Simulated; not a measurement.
# How fast states decay through Be3N2, part 2 of 4

How good a tunnel barrier is Be3N2, and along which direction does it leak most?

PBE DFT, plane waves, PAW files (the session's first sound run).

So far, decay constant at the filling level, slowest listed point (Å⁻¹): step 3 (complex bands, plane (001), k-mesh 9×9×9) 0.261.

## 5. Decaying states in the gap, plane (110), k-mesh 15×15×15

Level of this step: PBE DFT, plane waves, PAW files; complex bands by layer matching along the plane's normal.

The same for the (110) plane, at (0, 0), (-0.5, -0.5) and (0.5, 0), to see how the decay depends on direction.

File input.yaml:

```yaml
crystal:
  lattice:
    - [5.1349634927, 0.0, 0.0]
    - [-1.5702907322, 4.6609380777, 0.0]
    - [0.7851453661, -2.3304690389, 1.4198050555]
  atoms:
    - { symbol: Be, position: [0.57700324, 0.85900108, 0.0] }
    - { symbol: Be, position: [0.95308368, 0.31769456, 0.0] }
    - { symbol: Be, position: [0.26642031, 0.08880677, 0.0] }
    - { symbol: "N", position: [0.61248804, 0.20416268, 0.0] }
    - { symbol: "N", position: [0.12530473, 0.70843491, 0.0] }
kpoints:
  mp_grid: { grid: [15, 15, 15] }
scf:
  occupations: { method: fixed }
hamiltonian:
  xc: pbe
output:
  eigenvalues: true
  transmission:
    leads: [[0, 0]]
    kpoints: [[0.0, 0.0], [-0.5, -0.5], [0.5, 0.0]]
    e_range: [-1.0, 3.78]
    de: 0.1
```

Command:

```bash
$ dft run input.yaml --threads 2 --pin off --max-ram 4096MiB --backend cpu --events-out ev --progress --plain --runs-dir out
```

Numbers of over 12 decimals in the logs are rounded to 6 here.

The log of the run:

```text
[...]
Crystal: 5 atoms, lattice volume = 33.981 Å³
Basis set: ecut = 420 eV, 671 PW (Γ)
Bands: 13, of which v1, the nominal top of the filled ones, is band 8 counted from 1 (7 counted from 0)
Symmetry: 6 space group operations
[...]
k-points: 344 of 3375 (time reversal used)
[...]
SCF iter   1: F=—  HF=-1051.333050 eV  |F-HF|=—  |Δ(HF+E_count)|=         —  Δρ=2.14e-3  dr2=1.65e-3  ethr=1.77e-3  ⟨swp⟩=5.2  Hψ=24494  notcnv=0  defer=1005
[...]
SCF iter   6: F=-1051.333183 eV  HF=-1051.333183 eV  |F-HF|=7.91e-9  |Δ(HF+E_count)|=   6.59e-8  Δρ=1.05e-5  dr2=2.20e-8  ethr=6.25e-10  ⟨swp⟩=5.5  Hψ=19441  notcnv=0
SCF 1 converged in 6 iterations: F = -1051.333183 eV  dr2 = 2.20e-8
[...]
transmission: 2 of 6 steps passed
transmission: 4 of 6 steps passed
transmission: 6 of 6 steps passed
SCF converged after 6 iterations
Free energy (F): -1051.333183 eV
[...]
Internal energy: -1051.333183 eV  (E = F + TS)
E sigma→0 (E₀):  -1051.333183 eV
Fermi energy:    7.984464 eV
[...]
--- Band table (eV; the first three rows and the last of 344) ---
  k-point 0: bands = [... 4 lower, 6.7971, 7.5354, 7.9845, 7.9845, 13.9950, 15.8024, 16.3314, 16.3314, ... 1 higher]
  k-point 1: bands = [... 4 lower, 6.4367, 7.0978, 7.4154, 7.7494, 14.4913, 16.0159, 16.2714, 17.0127, ... 1 higher]
  k-point 2: bands = [... 4 lower, 5.3024, 5.6345, 6.5671, 7.5274, 15.3589, 15.5809, 17.0609, 17.8230, ... 1 higher]
  k-point 343: bands = [... 4 lower, 6.6402, 6.8398, 7.5340, 7.6226, 15.0322, 16.6204, 17.2477, 17.3127, ... 1 higher]
--- Transmission ---
  basis      : 211 plane waves across, 2 finite elements along
  points     : 3, as listed
[...]
crystal 0  : Be3N2, at the sites [0, 0], period 1.4198 Å: whole cells are its period
[...]
channels       : 0.000000e0 a spin
[...]
slowest decay  : 0.2897 /Å at (0.0000, 0.0000)
```

It took 75 s on 2 threads of Arm Neoverse N1, shared host; peak memory 0.53 GiB.

This step gave:

```yaml
free_energy: -1051.3332 eV
gap_on_the_k_mesh: 2.849 eV
level_to_which_the_leads_are_filled: 1.425 eV from the Fermi level
decay_constant_at_the_filling_level_zone_centre: 0.2897 Å⁻¹
decay_constant_at_the_filling_level_slowest_listed_point: 0.2897 Å⁻¹
```

K parallel (0, 0); values up to 1.5 1/Å, a degenerate pair printed once or twice; energies at which all values exceed this have no row. The Im kz of the slowest decaying states by energy, zero at the highest filled level on the SCF mesh:

```tsv
energy (eV)	decay 1 (Å⁻¹)	decay 2 (Å⁻¹)	decay 3 (Å⁻¹)	decay 4 (Å⁻¹)
-1.00	0.124	0.151	0.214	0.298
-0.80	0.172	0.266	0.288	0.309
-0.50	0.187	0.286	0.387	0.424
-0.30	0.301	0.358	0.438	0.461
-0.10	0.312	0.324	0.487	0.490
0.00	0.00682	0.00858	0.316	0.323
0.20	0.127	0.227	0.320	0.329
0.40	0.175	0.322	0.326	0.449
0.60	0.210	0.320	0.362	0.454
0.90	0.249	0.313	0.404	0.463
1.10	0.269	0.305	0.428	0.470
1.40	0.290	0.293	0.459	0.479
1.60	0.276	0.306	0.449	0.484
1.80	0.259	0.317	0.453	0.489
2.10	0.226	0.331	0.460	0.495
2.30	0.195	0.338	0.464	0.498
2.50	0.154	0.343	0.468	0.501
2.80	0.349	0.472	0.504	0.633
3.00	0.351	0.474	0.505	0.649
3.20	0.352	0.476	0.505	0.665
3.50	0.352	0.476	0.504	0.686
3.70	0.350	0.475	0.503	0.701
```

K parallel (-0.5, -0.5); values up to 1.5 1/Å, a degenerate pair printed once or twice; energies at which all values exceed this have no row. Table of Im kz of the slowest decaying states by energy, zero at the highest filled level on the SCF mesh:

```tsv
energy (eV)	decay 1 (Å⁻¹)	decay 2 (Å⁻¹)	decay 3 (Å⁻¹)	decay 4 (Å⁻¹)
-1.00	0.165	0.290	0.440	0.701
-0.80	0.221	0.458	0.643	0.851
-0.60	0.258	0.460	0.527	0.594
-0.40	0.286	0.456	0.569	0.576
-0.20	0.309	0.450	0.556	0.611
-0.10	0.319	0.447	0.552	0.625
0.00	0.328	0.443	0.548	0.638
0.10	0.337	0.439	0.546	0.649
0.30	0.351	0.429	0.543	0.668
0.50	0.363	0.418	0.542	0.682
0.70	0.373	0.406	0.541	0.694
0.90	0.382	0.391	0.541	0.704
1.10	0.375	0.389	0.541	0.711
1.30	0.357	0.395	0.542	0.717
1.40	0.347	0.397	0.542	0.719
1.60	0.325	0.401	0.542	0.722
1.80	0.299	0.403	0.543	0.724
2.00	0.270	0.405	0.543	0.724
2.20	0.236	0.405	0.542	0.724
2.40	0.193	0.405	0.542	0.722
2.60	0.135	0.404	0.541	0.719
2.80	0.401	0.539	0.716	1.20
2.90	0.400	0.539	0.714	1.19
3.10	0.396	0.537	0.709	1.17
3.30	0.391	0.534	0.703	1.15
3.50	0.386	0.531	0.696	1.13
3.70	0.379	0.528	0.689	1.11
```

K parallel (0.5, 0); values up to 1.5 1/Å, a degenerate pair printed once or twice; energies at which all values exceed this have no row. Im kz of the slowest decaying states against energy, zero at the highest filled level on the SCF mesh:

```tsv
energy (eV)	decay 1 (Å⁻¹)	decay 2 (Å⁻¹)	decay 3 (Å⁻¹)	decay 4 (Å⁻¹)
-1.00	0.309	0.437	0.481	0.620
-0.80	0.106	0.150	0.323	0.448
-0.60	0.146	0.216	0.334	0.458
-0.40	0.143	0.266	0.344	0.467
-0.20	0.179	0.196	0.323	0.352
-0.10	0.220	0.239	0.355	0.356
0.00	0.245	0.273	0.358	0.391
0.10	0.263	0.302	0.361	0.425
0.30	0.289	0.351	0.365	0.489
0.50	0.307	0.369	0.391	0.497
0.70	0.322	0.371	0.426	0.501
0.90	0.335	0.373	0.456	0.505
1.10	0.346	0.374	0.483	0.508
1.30	0.356	0.374	0.508	0.510
1.40	0.360	0.374	0.511	0.520
1.60	0.368	0.372	0.512	0.542
1.80	0.370	0.374	0.513	0.563
2.00	0.367	0.380	0.513	0.551
2.20	0.364	0.384	0.512	0.535
2.40	0.359	0.388	0.511	0.518
2.60	0.354	0.391	0.499	0.510
2.80	0.347	0.393	0.480	0.507
2.90	0.344	0.394	0.469	0.506
3.10	0.336	0.394	0.447	0.503
3.30	0.328	0.394	0.422	0.499
3.50	0.318	0.394	0.395	0.494
3.70	0.307	0.364	0.392	0.489
```

At the listed wavevectors the last open channel is at -0.10 eV and the next at +2.80 eV on the grid. At +1.40 eV, the grid energy nearest the filling level (the middle of the gap on the SCF mesh), the slowest state at the listed wavevectors decays with κ = 0.290 Å⁻¹, its amplitude falling by e over 3.5 Å; the first such run, plane (001), gave 0.261 Å⁻¹.

## 6. Decay over the two-dimensional zone, plane (110), k-mesh 15×15×15

The listed points could miss the slowest state, so one energy near mid-gap is solved on a mesh of 12×26.

input.yaml: that of step 5 with these lines changed.

```diff
@@ -19,6 +19,2 @@
   eigenvalues: true
-  transmission:
-    leads: [[0, 0]]
-    kpoints: [[0.0, 0.0], [-0.5, -0.5], [0.5, 0.0]]
-    e_range: [-1.0, 3.78]
-    de: 0.1
+  transmission: { leads: [[0, 0]], kmesh: [12, 26], e_range: [1.39, 1.4], de: 0.05 }
```

The log of the run:

```text
[...]
Crystal: 5 atoms, lattice volume = 33.981 Å³
Basis set: ecut = 420 eV, 671 PW (Γ)
Bands: 13, of which v1, the nominal top of the filled ones, is band 8 counted from 1 (7 counted from 0)
Symmetry: 6 space group operations
[...]
k-points: 344 of 3375 (time reversal used)
[...]
SCF iter   1: F=—  HF=-1051.333050 eV  |F-HF|=—  |Δ(HF+E_count)|=         —  Δρ=2.14e-3  dr2=1.65e-3  ethr=1.77e-3  ⟨swp⟩=5.2  Hψ=24494  notcnv=0  defer=1005
[...]
SCF iter   6: F=-1051.333183 eV  HF=-1051.333183 eV  |F-HF|=7.91e-9  |Δ(HF+E_count)|=   6.59e-8  Δρ=1.05e-5  dr2=2.20e-8  ethr=6.25e-10  ⟨swp⟩=5.5  Hψ=19441  notcnv=0
SCF 1 converged in 6 iterations: F = -1051.333183 eV  dr2 = 2.20e-8
[...]
transmission: 32 of 316 steps passed
transmission: 64 of 316 steps passed
[...]
transmission: 316 of 316 steps passed
SCF converged after 6 iterations
Free energy (F): -1051.333183 eV
[...]
Internal energy: -1051.333183 eV  (E = F + TS)
E sigma→0 (E₀):  -1051.333183 eV
Fermi energy:    7.984464 eV
[...]
--- Band table (eV; the first three rows and the last of 344) ---
  k-point 0: bands = [... 4 lower, 6.7971, 7.5354, 7.9845, 7.9845, 13.9950, 15.8024, 16.3314, 16.3314, ... 1 higher]
  k-point 1: bands = [... 4 lower, 6.4367, 7.0978, 7.4154, 7.7494, 14.4913, 16.0159, 16.2714, 17.0127, ... 1 higher]
  k-point 2: bands = [... 4 lower, 5.3024, 5.6345, 6.5671, 7.5274, 15.3589, 15.5809, 17.0609, 17.8230, ... 1 higher]
  k-point 343: bands = [... 4 lower, 6.6402, 6.8398, 7.5340, 7.6226, 15.0322, 16.6204, 17.2477, 17.3127, ... 1 higher]
--- Transmission ---
  basis      : 211 plane waves across, 2 finite elements along
  points     : 158, standing for a mesh of 12 x 26
[...]
crystal 0  : Be3N2, at the sites [0, 0], period 1.4198 Å: whole cells are its period
[...]
channels       : 0.000000e0 a spin
[...]
slowest decay  : 0.2903 /Å at (0.0000, 0.0000)
```

It took 2.9 min on 2 threads; peak memory 0.46 GiB.

Numbers from this step:

| Quantity | Value |
| --- | --- |
| least decay constant on the mesh | 0.2903 Å⁻¹ |

Slowest decay constant (1/Å; 0 where a channel is open) over k1 and k2. At 1.3900 eV from the Fermi level.

Ten even steps from '0' (0.290) to '9' (0.389):
```
689888988898
799888977899
998878877789
998777866789
997766755678
987655645578
987544544567
886533433467
886422322456
776421212356
776420012356
776520002456
766431013466
765420002567
765321002467
765321212467
865422322468
876433433568
976544544578
987554655678
987655766779
998766877789
998777887889
799877988899
689888988898
589888988898
```
Columns: k1 (b1) from -0.5 to 0.417; rows upwards: k2 (b2) from -0.5 to 0.462.

The least value on the mesh is 0.290 Å⁻¹ at +1.39 eV. At that energy the listed points give about 0.289 Å⁻¹ by interpolation, so the mesh holds no clearly slower state.

## 7. Complex bands, plane (101), k-mesh 9×9×9

The same for the (101) plane, at (0, 0), (-0.5, 0) and (-0.5, -0.5), to see how the decay depends on direction.

File input.yaml:

```yaml
crystal:
  lattice:
    - [5.1349634927, 0.0, 0.0]
    - [0.7851453661, 2.7289068025, 0.0]
    - [0.0, 1.4774021552, 2.4250089597]
  atoms:
    - { symbol: Be, position: [0.57700324, 0.28199784, 0.85900108] }
    - { symbol: Be, position: [0.95308368, 0.36461088, 0.31769456] }
    - { symbol: Be, position: [0.26642031, 0.82238646, 0.08880677] }
    - { symbol: "N", position: [0.61248804, 0.59167464, 0.20416268] }
    - { symbol: "N", position: [0.12530473, 0.58313018, 0.70843491] }
kpoints:
  mp_grid: { grid: [9, 9, 9] }
scf:
  occupations: { method: fixed }
hamiltonian:
  xc: pbe
output:
  eigenvalues: true
  transmission:
    leads: [[0, 0]]
    kpoints: [[0.0, 0.0], [-0.5, 0.0], [-0.5, -0.5]]
    e_range: [-1.0, 3.78]
    de: 0.12
```

The log of the run:

```text
[...]
Crystal: 5 atoms, lattice volume = 33.981 Å³
Basis set: ecut = 420 eV, 671 PW (Γ)
Bands: 13, of which v1, the nominal top of the filled ones, is band 8 counted from 1 (7 counted from 0)
Symmetry: 6 space group operations
[...]
k-points: 85 of 729 (time reversal used)
[...]
k-point 84: bands = [... 4 lower, 6.1092, 6.5832, 7.3133, 7.5510, 15.0718, 16.4618, 17.2702, 17.6779, ... 1 higher]
--- Transmission ---
  basis      : 121 plane waves across, 4 finite elements along
  points     : 3, as listed
[...]
crystal 0  : Be3N2, at the sites [0, 0], period 2.4250 Å: whole cells are its period
[...]
channels       : 0.000000e0 a spin
[...]
slowest decay  : 0.2945 /Å at (-0.5000, -0.5000)
[key lines of the parts left out:]
SCF converged after 6 iterations
Free energy (F): -1051.333016 eV
Fermi energy:    7.984481 eV
```

Wall time 26 s (2 threads); peak memory 0.33 GiB; 35 s of CPU time.

At the listed wavevectors the last open channel is at -0.04 eV and the next at +2.84 eV on the grid. At +1.52 eV, the grid energy nearest the filling level (the middle of the gap on the SCF mesh), the slowest state at the listed wavevectors decays with κ = 0.294 Å⁻¹, its amplitude falling by e over 3.4 Å; the first such run, plane (001), gave 0.261 Å⁻¹.

## 8. Band edges under strain, strain -0.04

This step: PBE DFT, plane waves, PAW files.

The edges again under strain -0.04, with the ions at fixed fractions.

File input.yaml:

```yaml
crystal:
  lattice:
    - [2.7260257066, 0.0, 0.0]
    - [1.3630128533, 2.3608075133, 0.0]
    - [1.3630128533, 0.7869358378, 4.6715670363]
  atoms:
    - { symbol: Be, position: [0.14099892, 0.14099892, 0.57700324] }
    - { symbol: Be, position: [0.68230544, 0.68230544, 0.95308368] }
    - { symbol: Be, position: [0.91119323, 0.91119323, 0.26642031] }
    - { symbol: "N", position: [0.79583732, 0.79583732, 0.61248804] }
    - { symbol: "N", position: [0.29156509, 0.29156509, 0.12530473] }
kpoints:
  mp_grid: { grid: [9, 9, 9] }
  band_path: { path: [VBM, CBM], npoints: 30 }
scf:
  occupations: { method: fixed }
hamiltonian:
  xc: pbe
output:
  eigenvalues: true
```

The log of the run:

```text
[...]
Crystal: 5 atoms, lattice volume = 30.064 Å³
Basis set: ecut = 420 eV, 603 PW (Γ)
Bands: 13, of which v1, the nominal top of the filled ones, is band 8 counted from 1 (7 counted from 0)
Symmetry: 6 space group operations
[...]
k-points: 85 of 729 (time reversal used)
[...]
SCF iter   1: F=—  HF=-1050.907140 eV  |F-HF|=—  |Δ(HF+E_count)|=         —  Δρ=2.89e-3  dr2=1.67e-3  ethr=1.77e-3  ⟨swp⟩=5.1  Hψ=6067  notcnv=0  defer=245
[...]
SCF iter   6: F=-1050.908379 eV  HF=-1050.908379 eV  |F-HF|=3.74e-9  |Δ(HF+E_count)|=   9.18e-8  Δρ=1.19e-5  dr2=2.64e-8  ethr=6.25e-10  ⟨swp⟩=6.3  Hψ=4261  notcnv=0
SCF 1 converged in 6 iterations: F = -1050.908379 eV  dr2 = 2.64e-8
[...]
NSCF: frozen V_eff on 32 k-points
[...]
SCF converged after 6 iterations
Free energy (F): -1050.908379 eV
[...]
Internal energy: -1050.908379 eV  (E = F + TS)
E sigma→0 (E₀):  -1050.908379 eV
Fermi energy:    9.476446 eV
[...]
--- Band table (eV; the first three rows and the last of 85) ---
  k-point 0: bands = [... 4 lower, 8.1339, 8.9552, 9.4764, 9.4764, 16.8170, 18.1955, 18.3110, 18.3110, ... 1 higher]
  k-point 1: bands = [... 4 lower, 8.1556, 8.6351, 9.4378, 9.4378, 16.9984, 18.2741, 18.3985, 18.3985, ... 1 higher]
  k-point 2: bands = [... 4 lower, 8.2158, 8.2158, 9.3342, 9.3342, 17.3539, 18.5450, 18.6322, 18.6322, ... 1 higher]
  k-point 84: bands = [... 4 lower, 4.1021, 5.2905, 6.1110, 7.3346, 15.1185, 16.9802, 20.0701, 22.2979, ... 1 higher]
```

Elapsed: 6.5 s, on 2 threads; peak memory 0.3 GiB; 12 s of CPU time.

This step gave:

| Property | Result |
| --- | --- |
| free energy | -1050.9084 eV |
| Fermi energy | 9.476 eV |
| gap on the k-mesh | 3.065 eV |
| gap on path | 2.859 eV, by band count; negative where bands overlap |
| direct gap on path | 4.069 eV |
| edge places on path | 0, 1.404 1/A along the path |

Electronic bands along the path, in eV, zero at the Fermi level (highest filled level under fixed occupations); v1 is the highest filled band, c1 the lowest empty one:

```tsv
point	v4	v3	v2	v1	c1
VBM	-1.34	-0.52	0.00	0.00	7.34
halfway	-3.44	-2.84	-0.88	-0.85	6.52
CBM	-3.93	-3.88	-1.51	-1.21	2.86
```

The electronic bands as a text plot (rows in eV, shown from -8.0 to 7.8 only; labels by their first letter):

```
    7.5 |+++++++++++++++++++++++
    6.8 |                       ++++++
    6.2 |                             ++++
    5.5 |                                 +++
    4.8 |                                    ++++
    4.2 |                                        ++++
    3.5 |                                            +++++
    2.9 |                                                 +++++++
    2.2 |
    1.5 |
    0.9 |
    0.2 |********
   -0.4 |*************************
   -1.1 |*****   ******         *********************************
   -1.7 |   ***************                            **********
   -2.4 |            ****  *********
   -3.1 |                ****   *************
   -3.7 |                    ***    ******   ********************
   -4.4 |                       ****      ****************
   -5.0 |                           ****
   -5.7 |                               *****************
   -6.4 |                               *****            ********
   -7.0 |                       ********     ******
   -7.7 |              *********                   ******
         V                                                      C
```

The searched edges give 2.86 eV, under the 3.06 eV of the mesh, which misses an edge.

## 9. Complex bands under strain, strain -0.04

This step: PBE DFT, plane waves, PAW files; complex bands by layer matching along the plane's normal.

The complex bands of the strained cell.

input.yaml: that of step 8 with these lines changed.

```diff
@@ -13,3 +13,2 @@
   mp_grid: { grid: [9, 9, 9] }
-  band_path: { path: [VBM, CBM], npoints: 30 }
 scf:
@@ -20 +19,6 @@
   eigenvalues: true
+  transmission:
+    leads: [[0, 0]]
+    kpoints: [[0.0, 0.0], [0.0, -0.5]]
+    e_range: [-1.0, 3.86]
+    de: 0.12
```

The log of the run:

```text
[...]
Crystal: 5 atoms, lattice volume = 30.064 Å³
Basis set: ecut = 420 eV, 603 PW (Γ)
Bands: 13, of which v1, the nominal top of the filled ones, is band 8 counted from 1 (7 counted from 0)
Symmetry: 6 space group operations
[...]
k-points: 85 of 729 (time reversal used)
[...]
SCF iter   1: F=—  HF=-1050.907140 eV  |F-HF|=—  |Δ(HF+E_count)|=         —  Δρ=2.89e-3  dr2=1.67e-3  ethr=1.77e-3  ⟨swp⟩=5.1  Hψ=6067  notcnv=0  defer=245
[...]
SCF iter   6: F=-1050.908379 eV  HF=-1050.908379 eV  |F-HF|=3.74e-9  |Δ(HF+E_count)|=   9.18e-8  Δρ=1.19e-5  dr2=2.64e-8  ethr=6.25e-10  ⟨swp⟩=6.3  Hψ=4261  notcnv=0
SCF 1 converged in 6 iterations: F = -1050.908379 eV  dr2 = 2.64e-8
[...]
transmission: 6 of 12 steps passed
transmission: 12 of 12 steps passed
SCF converged after 6 iterations
Free energy (F): -1050.908379 eV
[...]
Internal energy: -1050.908379 eV  (E = F + TS)
E sigma→0 (E₀):  -1050.908379 eV
Fermi energy:    9.476446 eV
[...]
--- Band table (eV; the first three rows and the last of 85) ---
  k-point 0: bands = [... 4 lower, 8.1339, 8.9552, 9.4764, 9.4764, 16.8170, 18.1955, 18.3110, 18.3110, ... 1 higher]
  k-point 1: bands = [... 4 lower, 8.1556, 8.6351, 9.4378, 9.4378, 16.9984, 18.2741, 18.3985, 18.3985, ... 1 higher]
  k-point 2: bands = [... 4 lower, 8.2158, 8.2158, 9.3342, 9.3342, 17.3539, 18.5450, 18.6322, 18.6322, ... 1 higher]
  k-point 84: bands = [... 4 lower, 4.1021, 5.2905, 6.1110, 7.3346, 15.1185, 16.9802, 20.0701, 22.2979, ... 1 higher]
--- Transmission ---
  basis      : 55 plane waves across, 6 finite elements along
  points     : 2, as listed
[...]
crystal 0  : Be3N2, at the sites [0, 0], period 4.6716 Å: whole cells are its period
[...]
channels       : 0.000000e0 a spin
[...]
slowest decay  : 0.2651 /Å at (0.0000, -0.5000)
```

Elapsed: 6.1 s, on 2 threads; peak memory 0.3 GiB; 9.6 s of CPU time.

This step gave:

| Item | Value |
| --- | --- |
| level to which the leads are filled | 1.532 eV from the Fermi level |
| decay constant at the filling level, zone centre | 0.3167 Å⁻¹ |
| decay constant at the filling level, slowest listed point | 0.2651 Å⁻¹ |

K parallel (0, 0); values up to 1.5 1/Å, a degenerate pair printed once or twice; energies at which all values exceed this have no row. The Im kz of the slowest decaying states by energy, zero at the highest filled level on the SCF mesh:

```tsv
energy (eV)	decay 1 (Å⁻¹)	decay 2 (Å⁻¹)	decay 3 (Å⁻¹)	decay 4 (Å⁻¹)
-1.00	0.194	-	-	-
-0.76	0.259	-	-	-
-0.64	0.243	-	-	-
-0.40	0.0651	0.0893	-	-
-0.28	0.125	-	-	-
-0.04	0.173	-	-	-
0.20	0.208	0.315	-	-
0.32	0.223	0.386	-	-
0.56	0.248	0.482	1.50	-
0.68	0.259	0.518	1.49	-
0.92	0.279	0.574	1.48	-
1.16	0.296	0.617	1.47	-
1.28	0.303	0.634	1.46	-
1.52	0.317	0.664	1.45	-
1.64	0.323	0.676	1.45	-
1.88	0.333	0.697	1.43	-
2.12	0.343	0.714	1.42	-
2.24	0.347	0.721	1.41	-
2.48	0.354	0.732	1.40	-
2.60	0.357	0.737	1.39	-
2.84	0.362	0.744	1.38	-
3.08	0.365	0.748	1.37	1.48
3.20	0.367	0.750	1.36	1.47
3.44	0.369	0.751	1.34	1.44
3.56	0.370	0.751	1.34	1.43
3.80	0.370	0.750	1.32	1.41
```

K parallel (0, -0.5); values up to 1.5 1/Å, a degenerate pair printed once or twice; energies at which all values exceed this have no row. The Im kz of the slowest decaying states by energy, zero at the highest filled level on the SCF mesh:

```tsv
energy (eV)	decay 1 (Å⁻¹)	decay 2 (Å⁻¹)	decay 3 (Å⁻¹)
-1.00	0.134	0.339	0.491
-0.88	0.165	0.371	0.495
-0.64	0.209	0.422	0.502
-0.52	0.226	0.444	0.505
-0.28	0.251	0.481	0.511
-0.16	0.261	0.497	0.514
-0.04	0.269	0.511	0.517
0.20	0.281	0.522	0.537
0.32	0.285	0.525	0.548
0.44	0.287	0.527	0.558
0.68	0.290	0.532	0.577
0.80	0.289	0.534	0.585
1.04	0.285	0.538	0.599
1.16	0.282	0.540	0.605
1.28	0.277	0.542	0.611
1.52	0.265	0.545	0.621
1.64	0.257	0.547	0.625
1.76	0.248	0.548	0.629
2.00	0.227	0.550	0.636
2.12	0.213	0.551	0.639
2.36	0.180	0.552	0.644
2.48	0.159	0.552	0.645
2.60	0.133	0.552	0.647
2.84	0.0370	0.552	0.649
2.96	0.552	0.650	-
3.08	0.551	0.650	-
3.32	0.549	0.650	-
3.44	0.548	0.650	-
3.68	0.545	0.649	-
3.80	0.543	0.647	-
```

At the listed wavevectors the last open channel is at -0.04 eV and the next at +2.96 eV on the grid. At +1.52 eV, the grid energy nearest the filling level (the middle of the gap on the SCF mesh), the slowest state at the listed wavevectors decays with κ = 0.265 Å⁻¹, its amplitude falling by e over 3.8 Å; the first such run, plane (001), gave 0.261 Å⁻¹ over as many of its listed wavevectors.

[end of part 2 of 4]

[Logs are printed without paths, hosts, clocks, repeated set-up lines and the standing remarks that a program may print on its own settings, such as how far it seeks lower states.]

[Hosts, paths, dates, database ids (printed as entryN), source tags and the programs' standing remarks are cut or masked in the printed files.]
